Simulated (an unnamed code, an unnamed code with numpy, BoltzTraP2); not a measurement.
## Strain and the band edges of SrCl2

Aim: how do the band edges of SrCl2 move and split under small strains? The cell was relaxed beforehand at this level; its volume lies 7.4 % under that of the starting entry.

Calculated with the unnamed code; DFT LDA, scalar-relativistic, plane waves, PAW.

Most raw output is cut from this account.

**1. Starting point**

Symmetry: Fm-3m, No. 225, cubic system. Conventional cell: a = 6.799 Å, b = 6.799 Å, c = 6.799 Å, α = 90.00°, β = 90.00°, γ = 90.00°. Nearest to Sr lie 8 Cl at 2.94 Å. Cl has 4 Sr at 2.94 Å nearest. Farther neighbours and most contacts between anions are not listed.

**2. Tighter thresholds**

The runs that follow take small differences, which need a base closer to rest than an ordinary relaxation gives.

Contents of input.yaml:

```yaml
crystal:
  lattice:
    - [0.0, 3.3994186939, 3.3994186939]
    - [3.3994186939, 0.0, 3.3994186939]
    - [3.3994186939, 3.3994186939, 0.0]
  atoms:
    - { symbol: Sr, position: [0.0, 0.0, 0.0] }
    - { symbol: Cl, position: [0.25, 0.25, 0.25] }
    - { symbol: Cl, position: [0.75, 0.75, 0.75] }
kpoints:
  mp_grid: { grid: [6, 6, 6] }
hamiltonian:
  xc: lda
scf:
  occupations: { method: fixed }
output:
  forces: true
  stress: true
  eigenvalues: true
relax:
  adjacent_minimum: "off"
  f_tol: 0.001
  max_steps: 60
  cell: { stress_tol: 0.01 }
```

Launch:

```
> dft run input.yaml --threads 2 --pin off --max-ram 5120MiB --backend cpu --events-out ev --progress --plain --runs-dir out
```

Run time: 4.1 s. Hardware: 2 threads of Arm Neoverse N1, shared host; peak memory 0.3 GiB.

Little changed from the start: no atom moved by 0.005 Å and no cell edge by 0.1 %.

Numbers from this step:

```
free energy                         : -5540.0945 eV
pressure                            : -0.003666 GPa
energy per atom                     : -1846.6982 eV
volume per atom                     : 26.21 Å³
VBM k                               : 0, -0.5, -0.5
CBM k                               : 0, -0.5, -0.5
gap on the ground-state mesh        : 5.101 eV
direct gap on the ground-state mesh : 5.101 eV
```

**3. Effective masses**

Central differences along 13 directions give the curvature at each extremum. Two step lengths are used, which the caption names.

Contents of input.yaml:

```yaml
crystal:
  lattice:
    - [0.0, 3.4001734413, 3.4001734413]
    - [3.4001734413, 0.0, 3.4001734413]
    - [3.4001734413, 3.4001734413, 0.0]
  atoms:
    - { symbol: Sr, position: [0.0, 0.0, 0.0] }
    - { symbol: Cl, position: [0.25, 0.25, 0.25] }
    - { symbol: Cl, position: [0.75, 0.75, 0.75] }
kpoints:
  mp_grid: { grid: [6, 6, 6] }
hamiltonian:
  xc: lda
scf:
  occupations: { method: gaussian, width: 0.01 }
  n_extra_bands: 9
output:
  eigenvalues: true
  eigenstates:
    kpoints:
      - [0.0, -0.5, -0.5]
      - [0.0, -0.495670765, -0.495670765]
      - [0.004329235, -0.5, -0.495670765]
      - [0.004329235, -0.495670765, -0.5]
      - [0.003061232, -0.496938768, -0.493877537]
      - [-0.003061232, -0.496938768, -0.5]
      - [0.003061232, -0.493877537, -0.496938768]
      - [-0.003061232, -0.5, -0.496938768]
      [... 151 more points cut here ...]
checkpoint:
  read: start.run
  write: ck
  compress: false
  write_wavefunctions: false
  write_every: 100000
```

The job ended after 9.9 s (2 threads; peak memory 0.36 GiB).

Numbers from this step:

| Quantity | Value |
| --- | --- |
| gap | 5.101 eV |
| least direct gap at the extrema | 5.101 eV |

Principal masses from central differences at 0.008 and 0.03 1/Å; none where several bands meet, where no mass tensor could be fitted or where the gap at the point is too small for a parabola. Band extrema:

```csv
band,point,k1,k2,k3,valleys in the zone,degeneracy,E - E_VBM (eV),direct gap there (eV),m1 (m_e),m2 (m_e),m3 (m_e),DOS mass of one valley (m_e),conductivity mass (m_e),non-parabolicity (1/eV)
conduction,X,0,-0.5,-0.5,3,1,5.101,5.101,0.594,0.594,0.916,0.686,0.673,-
conduction,Γ,0,0,0,1,1,5.173,5.55,0.363,0.363,0.363,0.363,0.363,-
valence,X,0,-0.5,-0.5,3,1,0,5.101,0.382,3.47,3.47,1.66,0.94,-
```

The refined gap is 5.101 eV, within a few meV of the value on the ground-state mesh.

**4. Strained cell: uniform, +0.5 %**

Uniform scaling of the cell gives the volume potentials and the stiffness against it.

The cell differs from the one that the last finished run ended in (a 4.809 → 4.833 Å, b 4.809 → 4.833 Å, c 4.809 → 4.833 Å).

Contents of input.yaml:

```yaml
crystal:
  lattice:
    - [0.0, 3.4171743085, 3.4171743085]
    - [3.4171743085, 0.0, 3.4171743085]
    - [3.4171743085, 3.4171743085, 0.0]
  atoms:
    - { symbol: Sr, position: [0.0, 0.0, 0.0] }
    - { symbol: Cl, position: [0.25, 0.25, 0.25] }
    - { symbol: Cl, position: [0.75, 0.75, 0.75] }
kpoints:
  mp_grid: { grid: [6, 6, 6] }
hamiltonian:
  xc: lda
scf:
  occupations: { method: gaussian, width: 0.01 }
  n_extra_bands: 6
output:
  forces: true
  stress: true
  eigenvalues: true
  eigenstates:
    kpoints:
      - [0.0, 0.5, 0.5]
      - [0.5, 0.0, 0.5]
      - [0.5, 0.5, 0.0]
      - [0.0, 0.0, 0.0]
      - [0.0, 0.5, 0.5]
      - [0.5, 0.0, 0.5]
      - [0.5, 0.5, 0.0]
  write_potential: true
  volumetric_format: npy
```

Elapsed: 2.2 s, on 2 threads; peak memory 0.3 GiB; 4.1 s of CPU time.

From the run's Fermi level; bands 1 to 12 are filled. Levels at the listed points:

```csv
k1,k2,k3,band 10 (eV),band 11 (eV),band 12 (eV),band 13 (eV),band 14 (eV),band 15 (eV)
0,0.5,0.5,-3.02,-3.02,-2.557,2.557,4.43,4.976
0.5,0,0.5,-3.02,-3.02,-2.557,2.557,4.43,4.976
0.5,0.5,0,-3.02,-3.02,-2.557,2.557,4.43,4.976
0,0,0,-2.927,-2.927,-2.927,2.559,3.234,3.234
0,0.5,0.5,-3.02,-3.02,-2.557,2.557,4.43,4.976
0.5,0,0.5,-3.02,-3.02,-2.557,2.557,4.43,4.976
0.5,0.5,0,-3.02,-3.02,-2.557,2.557,4.43,4.976
```

The pressure is -0.64 GPa.

The run ends at a pressure of -0.64 GPa.

**5. Strained cell: uniform, -0.5 %**

The opposite sign, so that central differences cancel the even orders.

The cell differs from the one that the last finished run ended in (a 4.833 → 4.785 Å, b 4.833 → 4.785 Å, c 4.833 → 4.785 Å).

input.yaml, as its differences from that of step 4:

```diff
@@ -2,5 +2,5 @@
   lattice:
-    - [0.0, 3.4171743085, 3.4171743085]
-    - [3.4171743085, 0.0, 3.4171743085]
-    - [3.4171743085, 3.4171743085, 0.0]
+    - [0.0, 3.3831725741, 3.3831725741]
+    - [3.3831725741, 0.0, 3.3831725741]
+    - [3.3831725741, 3.3831725741, 0.0]
   atoms:
```

It took 2.1 s on 2 threads; peak memory 0.29 GiB.

From the run's Fermi level; bands 1 to 12 are filled. Levels at the listed points:

```csv
k1,k2,k3,band 10 (eV),band 11 (eV),band 12 (eV),band 13 (eV),band 14 (eV),band 15 (eV)
0,0.5,0.5,-3.033,-3.033,-2.543,2.543,4.521,5.053
0.5,0,0.5,-3.033,-3.033,-2.543,2.543,4.521,5.053
0.5,0.5,0,-3.033,-3.033,-2.543,2.543,4.521,5.053
0,0,0,-2.926,-2.926,-2.926,2.689,3.218,3.218
0,0.5,0.5,-3.033,-3.033,-2.543,2.543,4.521,5.053
0.5,0,0.5,-3.033,-3.033,-2.543,2.543,4.521,5.053
0.5,0.5,0,-3.033,-3.033,-2.543,2.543,4.521,5.053
```

The pressure is 0.68 GPa.

The run ends at a pressure of 0.68 GPa.

**6. Strained cell: along z, +0.5 %**

A stretch along z lowers the symmetry: it can split degenerate edges and shift valleys on the z axis against those on x and y.

The cell differs from the one that the last finished run ended in (a 4.785 → 4.821 Å, b 4.785 → 4.821 Å, c 4.785 → 4.809 Å).

input.yaml, as its differences from that of step 5:

```diff
@@ -2,5 +2,5 @@
   lattice:
-    - [0.0, 3.3831725741, 3.3831725741]
-    - [3.3831725741, 0.0, 3.3831725741]
-    - [3.3831725741, 3.3831725741, 0.0]
+    - [0.0, 3.4001734413, 3.4171743085]
+    - [3.4001734413, 0.0, 3.4171743085]
+    - [3.4001734413, 3.4001734413, 0.0]
   atoms:
```

Elapsed: 3.6 s, on 2 threads; peak memory 0.33 GiB.

From the run's Fermi level; bands 1 to 12 are filled. Levels at the listed points:

```csv
k1,k2,k3,band 10 (eV),band 11 (eV),band 12 (eV),band 13 (eV),band 14 (eV),band 15 (eV)
0,0.5,0.5,-3.058,-3.01,-2.547,2.547,4.469,4.996
0.5,0,0.5,-3.058,-3.01,-2.547,2.547,4.469,4.996
0.5,0.5,0,-3.021,-3.021,-2.58,2.547,4.427,4.998
0,0,0,-2.959,-2.918,-2.918,2.595,3.207,3.243
0,0.5,0.5,-3.058,-3.01,-2.547,2.547,4.469,4.996
0.5,0,0.5,-3.058,-3.01,-2.547,2.547,4.469,4.996
0.5,0.5,0,-3.021,-3.021,-2.58,2.547,4.427,4.998
```

At this level the gap is 5.09 eV on the k-mesh of the self-consistent run, which can miss the band edges.

**7. Strained cell: along z, -0.5 %**

The cell differs from the one that the last finished run ended in (a 4.821 → 4.797 Å, b 4.821 → 4.797 Å, γ 59.8 → 60.2°).

input.yaml, as its differences from that of step 6:

```diff
@@ -2,4 +2,4 @@
   lattice:
-    - [0.0, 3.4001734413, 3.4171743085]
-    - [3.4001734413, 0.0, 3.4171743085]
+    - [0.0, 3.4001734413, 3.3831725741]
+    - [3.4001734413, 0.0, 3.3831725741]
     - [3.4001734413, 3.4001734413, 0.0]
```

Wall time 3.4 s (2 threads); peak memory 0.33 GiB; 6.5 s of CPU time.

From the run's Fermi level; bands 1 to 12 are filled. Levels at the listed points:

```csv
k1,k2,k3,band 10 (eV),band 11 (eV),band 12 (eV),band 13 (eV),band 14 (eV),band 15 (eV)
0,0.5,0.5,-3.06,-3.011,-2.57,2.537,4.465,5.017
0.5,0,0.5,-3.06,-3.011,-2.57,2.537,4.465,5.017
0.5,0.5,0,-3.049,-3.049,-2.537,2.538,4.508,5.014
0,0,0,-2.951,-2.951,-2.909,2.632,3.194,3.233
0,0.5,0.5,-3.06,-3.011,-2.57,2.537,4.465,5.017
0.5,0,0.5,-3.06,-3.011,-2.57,2.537,4.465,5.017
0.5,0.5,0,-3.049,-3.049,-2.537,2.538,4.508,5.014
```

The run ends at a pressure of 0.22 GPa.

**8. Strained cell: shear along [111], +0.5 %**

A shear along [111] gives the trigonal potential and C44. The ions follow it, since the sublattices can shift against each other.

The cell differs from the one that the last finished run ended in (a 4.797 → 4.833 Å, b 4.797 → 4.833 Å, c 4.809 → 4.833 Å, α 59.9 → 59.3°, β 59.9 → 59.3°, γ 60.2 → 59.3°).

input.yaml, the sections that differ from step 7:

```yaml
crystal:
  lattice:
    - [0.0340017344, 3.4171743085, 3.4171743085]
    - [3.4171743085, 0.0340017344, 3.4171743085]
    - [3.4171743085, 3.4171743085, 0.0340017344]
  atoms:
    - { symbol: Sr, position: [0.0, 0.0, 0.0] }
    - { symbol: Cl, position: [0.25, 0.25, 0.25] }
    - { symbol: Cl, position: [0.75, 0.75, 0.75] }
relax:
  adjacent_minimum: "off"
  f_tol: 0.002
  max_steps: 30
# kpoints, hamiltonian, scf, output: as in step 7
```

The job ended after 8 s (2 threads; peak memory 0.34 GiB; 15 s of CPU time).

From the run's Fermi level; bands 1 to 12 are filled. Levels at the listed points:

```csv
k1,k2,k3,band 10 (eV),band 11 (eV),band 12 (eV),band 13 (eV),band 14 (eV),band 15 (eV)
0,0.5,0.5,-3.045,-3.01,-2.551,2.551,4.471,5.016
0.5,0,0.5,-3.045,-3.01,-2.551,2.551,4.471,5.016
0.5,0.5,0,-3.045,-3.01,-2.551,2.551,4.471,5.016
0,0,0,-2.935,-2.935,-2.911,2.623,3.227,3.227
0,0.5,0.5,-3.045,-3.01,-2.551,2.551,4.471,5.016
0.5,0,0.5,-3.045,-3.01,-2.551,2.551,4.471,5.016
0.5,0.5,0,-3.045,-3.01,-2.551,2.551,4.471,5.016
```

The relaxation ends 0.2 meV an atom lower, with a largest force component of 3.7e-5 eV/Å.

**9. Strained cell: shear along [111], -0.5 %**

The same strain reversed: the difference of the two runs gives the linear term.

The cell differs from the one that the last finished run ended in (a 4.833 → 4.785 Å, b 4.833 → 4.785 Å, c 4.833 → 4.785 Å, α 59.3 → 60.7°, β 59.3 → 60.7°, γ 59.3 → 60.7°).

input.yaml, as its differences from that of step 8:

```diff
@@ -2,5 +2,5 @@
   lattice:
-    - [0.0340017344, 3.4171743085, 3.4171743085]
-    - [3.4171743085, 0.0340017344, 3.4171743085]
-    - [3.4171743085, 3.4171743085, 0.0340017344]
+    - [-0.0340017344, 3.3831725741, 3.3831725741]
+    - [3.3831725741, -0.0340017344, 3.3831725741]
+    - [3.3831725741, 3.3831725741, -0.0340017344]
   atoms:
```

Wall time 7.7 s (2 threads); peak memory 0.33 GiB; 15 s of CPU time.

From the run's Fermi level; bands 1 to 12 are filled. Levels at the listed points:

```csv
k1,k2,k3,band 10 (eV),band 11 (eV),band 12 (eV),band 13 (eV),band 14 (eV),band 15 (eV)
0,0.5,0.5,-3.046,-3.009,-2.551,2.551,4.471,5.016
0.5,0,0.5,-3.046,-3.009,-2.551,2.551,4.471,5.016
0.5,0.5,0,-3.046,-3.009,-2.551,2.551,4.471,5.016
0,0,0,-2.944,-2.918,-2.918,2.623,3.227,3.227
0,0.5,0.5,-3.046,-3.009,-2.551,2.551,4.471,5.016
0.5,0,0.5,-3.046,-3.009,-2.551,2.551,4.471,5.016
0.5,0.5,0,-3.046,-3.009,-2.551,2.551,4.471,5.016
```

The relaxation ends 0.2 meV an atom lower, with a largest force component of 4.3e-5 eV/Å.

**10. Deformation potentials**

Levels of different cells share no zero. Differences between bands need none; single edges are taken against the potential at the nuclei and a deep semicore band.

This step: DFT LDA, scalar-relativistic, plane waves, PAW (unnamed code with numpy post-processing).

Numbers from this step:

| Quantity | Value |
| --- | --- |
| bulk modulus | 44.1 GPa |
| conduction volume potential | 3.732 eV, from the deepest semicore band |
| valence volume potential | 2.841 eV, from the deepest semicore band |
| C11 | 81.8 GPa |
| C12 | 25.2 GPa |
| C44 | 11.6 GPa |
| Ξu of the X valleys | -0.167 eV, Herring-Vogt Xi_u of that conduction valley |
| volume deformation potential of the gap | 0.891 eV, dE_gap/dlnV |
| pressure coefficient of the gap | -20.2 meV/GPa |

Central differences at +-0.005; hydro per unit volume strain; trig: xy = yz = xz; mean over a degenerate set; potential at the nuclei: smooth potential under a Gaussian of 0.2 Å, mean over atoms; neither reference gives absolute potentials. Deformation, by row:

```csv
strain,band,point,kx (Å⁻¹),ky (Å⁻¹),kz (Å⁻¹),"dE/d(strain), from the electrostatic potential at the nuclei (eV)",the same from the deepest semicore band (eV),lowest branch less the mean (eV),highest branch less the mean (eV)
hydro,conduction,X,-0.924,0,0,1.289,3.732,-,-
hydro,conduction,Γ,0,0,0,-3.492,-1.049,-,-
hydro,valence,X,-0.924,0,0,0.398,2.841,-,-
zz,conduction,X,-0.924,0,0,1.347,3.787,-,-
zz,conduction,X,0,0,-0.924,1.18,3.62,-,-
zz,conduction,Γ,0,0,0,-3.483,-1.043,-,-
zz,valence,X,-0.924,0,0,2.624,5.064,-,-
zz,valence,X,0,0,-0.924,-4.048,-1.608,-,-
trig,conduction,X,-0.924,0,0,-0.014,-0.017,-,-
trig,conduction,Γ,0,0,0,0.002,-0.001,-,-
trig,valence,X,-0.924,0,0,-0.004,-0.007,-,-
```

One per cent more volume, by uniform scaling, moves the gap of 5.10 eV by +9 meV.

**11. Outcome**

```json
{
 "bulk modulus": "44.1 GPa",
 "conduction volume potential": "3.732 eV, from the deepest semicore band",
 "valence volume potential": "2.841 eV, from the deepest semicore band",
 "C11": "81.8 GPa",
 "C12": "25.2 GPa",
 "C44": "11.6 GPa",
 "Ξu of the X valleys": "-0.167 eV, Herring-Vogt Xi_u of that conduction valley",
 "volume deformation potential of the gap": "0.891 eV, dE_gap/dlnV",
 "pressure coefficient of the gap": "-20.2 meV/GPa"
}
```

In words: The gap changes by 0.89 eV per unit of uniform volume strain, and by -20 meV per GPa of hydrostatic pressure. Uniform shrinking of the cell narrows the gap. Differences between bands need no reference. Shifts of a single edge depend on the reference, and neither one used here is absolute. The order of the valleys is fragile: by their volume potentials in LDA the Γ valley drops below the X valley at a volume change of about +1.5 %, while the starting entry lies at +8.0 %, beyond that point. Spin–orbit coupling is left out, which can shift and split bands of the heavier elements.

[Launcher and loader lines and one remark on files are left out of these logs.]

[Logs are printed without paths, hosts, clocks, repeated set-up lines and the standing remarks that a program may print on its own settings, such as how far it seeks lower states.]

[Hosts, paths, dates, database ids (printed as entryN), source tags and the programs' standing remarks are cut or masked in the printed files.]
